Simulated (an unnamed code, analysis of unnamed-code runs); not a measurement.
# Migration in SrAl2S4 (Cccm): V_S hop (3.3 Å), charge +2, part 2 of 4

Wanted: path and barrier of a jump of S in SrAl2S4 (Cccm) at charge +2. The case: V_S hop (3.3 Å), in a cell of 56 host atoms with 1 S taken out.

unnamed code; plane-wave PAW DFT, PBEsol; nudged elastic band between two relaxed defect structures at fixed charge in a uniform background.

So far: The starting structure; Relaxation of the start point, charge +2.

## (3) Relaxation of the end point, charge +2

Level of this step: plane-wave PAW DFT, PBEsol; relaxation of all atoms of a defect supercell at fixed charge in a uniform background (unnamed code).

The end point is relaxed in the same cell and settings, so that the two energies compare.

qp2.end/input.yaml reads:

```yaml
crystal:
  lattice:
    - [0.0, 10.36681651, 10.41477529]
    - [5.9170856, 0.0, 10.41477529]
    - [5.9170856, 10.36681651, 0.0]
  atoms:
    - { symbol: Sr, position: [0.375, 0.875, 0.125] }
    - { symbol: Sr, position: [0.375, 0.875, 0.625] }
[... 3 atom lines left out ...]
    - { symbol: Sr, position: [0.125, 0.625, 0.875] }
[... 3 atom lines left out ...]
    - { symbol: Al, position: [0.11860937, 0.88139063, 0.61981371] }
[... 1 atom line left out ...]
    - { symbol: Al, position: [0.61860937, 0.38139063, 0.61981371] }
    - { symbol: Al, position: [0.38139063, 0.61860937, 0.38018629] }
    - { symbol: Al, position: [0.38139063, 0.61860937, 0.88018629] }
[... 1 atom line left out ...]
    - { symbol: Al, position: [0.88139063, 0.11860937, 0.88018629] }
[... 12 atom lines left out ...]
    - { symbol: S, position: [0.322457, 0.677543, 0.588355] }
[... 15 atom lines left out ...]
    - { symbol: S, position: [0.08256905, 0.08256905, 0.66743095] }
[... 1 atom line left out ...]
    - { symbol: S, position: [0.58256905, 0.58256905, 0.66743095] }
[... 5 atom lines left out ...]
    - { symbol: S, position: [0.41743095, 0.41743095, 0.83256905] }
[... 1 atom line left out ...]
    - { symbol: S, position: [0.91743095, 0.91743095, 0.83256905] }
total_charge: 2
basis:
  ecutwfc: 420
  xc_grid: 2
hamiltonian:
  xc: pbesol
kpoints:
  mp_grid: { grid: [1, 1, 1] }
scf:
  occupations: { method: fixed }
  max_iter: 80
output:
  forces: true
relax:
  f_tol: 0.02
  max_steps: 70
  random_displacement: { amplitude: 0.03, seed: 540 }
```

Launch:

```console
$ dft run input.yaml --threads 4 --pin off --max-ram 7536MiB --backend cpu --events-out ev --progress --plain --runs-dir out
```

Numbers of over 12 decimals in the logs are rounded to 6 here.

Log:

```text
[...]
Crystal: 55 atoms, lattice volume = 1277.713 Å³
Basis set: ecut = 420 eV, 24919 PW (Γ), exchange–correlation on 200×162×160 points (8 copies of the dense FFT grid, shifted against one another)
Bands: 211, of which v1, the nominal top of the filled ones, is band 156 counted from 1 (155 counted from 0)
Symmetry: 1 space group operations
k-points: 1
[...]
SCF iter   1: F=—  HF=-63852.388823 eV  |F-HF|=—  |Δ(HF+E_count)|=         —  Δρ=8.02e-3  dr2=5.43e0  ethr=1.77e-3  ⟨swp⟩=6.0  Hψ=721  notcnv=0  defer=53
[...]
SCF iter  12: F=-63850.667308 eV  HF=-63850.667316 eV  |F-HF|=7.33e-6  |Δ(HF+E_count)|=   8.64e-7  Δρ=1.07e-5  dr2=8.78e-6  ethr=1.63e-9  ⟨swp⟩=4.0  Hψ=612  notcnv=0
SCF 1 converged in 12 iterations: F = -63850.667308 eV  dr2 = 8.78e-6
[...]
max |Σ_I F_I| component: 6.89e-5 eV/Å
--- Relaxed structure (10 steps of the walk, 10 accepted, 0 SCFs on fresh bases) ---
  F+E_penalty+E_count = -63852.93012305 eV   max|allowed force component| = 1.189e-2 eV/Å
  atoms:
    - { symbol: Sr, position: [0.379585, 0.879073, 0.124973] }
    - { symbol: Sr, position: [0.387729, 0.872577, 0.608314] }
    [... 3 atoms left out ...]
    - { symbol: Sr, position: [0.127297, 0.612119, 0.868757] }
    [... 3 atoms left out ...]
    - { symbol: Al, position: [0.111622, 0.888223, 0.621595] }
    [... 3 atoms left out ...]
    - { symbol: Al, position: [0.477881, 0.521998, 0.883493] }
    [... 1 atom left out ...]
    - { symbol: Al, position: [0.877527, 0.122346, 0.878034] }
    [... 12 atoms left out ...]
    - { symbol: S, position: [0.313464, 0.686389, 0.602157] }
    [... 15 atoms left out ...]
    - { symbol: S, position: [0.077978, 0.087088, 0.670444] }
    [... 1 atom left out ...]
    - { symbol: S, position: [0.586751, 0.577334, 0.670042] }
    [... 5 atoms left out ...]
    - { symbol: S, position: [0.422542, 0.413125, 0.834262] }
    [... 1 atom left out ...]
    - { symbol: S, position: [0.912734, 0.921922, 0.835682] }
[key lines of the parts left out:]
SCF converged after 5 iterations
Free energy (F): -63852.930123 eV
Fermi energy:    4.409104 eV
```

Elapsed: 46 s, on 4 threads of Arm Neoverse V2, shared host; peak memory 1.2 GiB; 2.9 min of CPU time.

Step by step:

```csv
step,energy less that of the first step (eV),largest force component (eV/Å)
1,0.0000,1.4588
2,-1.2033,1.1647
3,-1.6747,0.6714
4,-1.8701,0.5703
5,-2.0274,0.5515
6,-2.1802,0.3862
7,-2.2498,0.2473
8,-2.2569,0.1066
9,-2.2625,0.0230
10,-2.2628,0.0119
```

The atoms that moved most (Å, from the sites as typed, ahead of the random displacement):

```csv
atom,dx,dy,dz,length
Al14,-0.552,1.034,0.000,1.172
Al9,0.238,0.409,0.000,0.474
S31,0.152,-0.100,0.000,0.182
Sr6,-0.113,-0.042,-0.109,0.162
Sr2,-0.113,-0.042,0.109,0.162
S29,0.134,0.049,0.000,0.143
Sr8,-0.097,-0.051,-0.076,0.134
Sr4,-0.097,-0.051,0.076,0.134
```

Neighbours of S29 at the end:

```csv
atom,distance (Å)
Al13,2.271
Al10,2.300
Sr6,3.057
Sr2,3.058
S28,3.462
S30,3.696
S45,3.697
S55,3.697
Al12,3.703
```

Read from the output:

| Quantity | Value |
| --- | --- |
| free energy | -63852.9301 eV |
| largest move from the ideal geometry of this structure, a common shift of the far atoms taken out | 1.205 Å |

The relaxation gained 2.263 eV and ended with a largest force component of 0.012 eV/Å. The end lies within 1 meV of the start.

(Part 2 of 4 ends here.)

[Logs are printed without paths, hosts, clocks, repeated set-up lines and the standing remarks that a program may print on its own settings, such as how far it seeks lower states.]

[Hosts, paths, dates, database ids (printed as entryN), source tags and the programs' standing remarks are cut or masked in the printed files.]
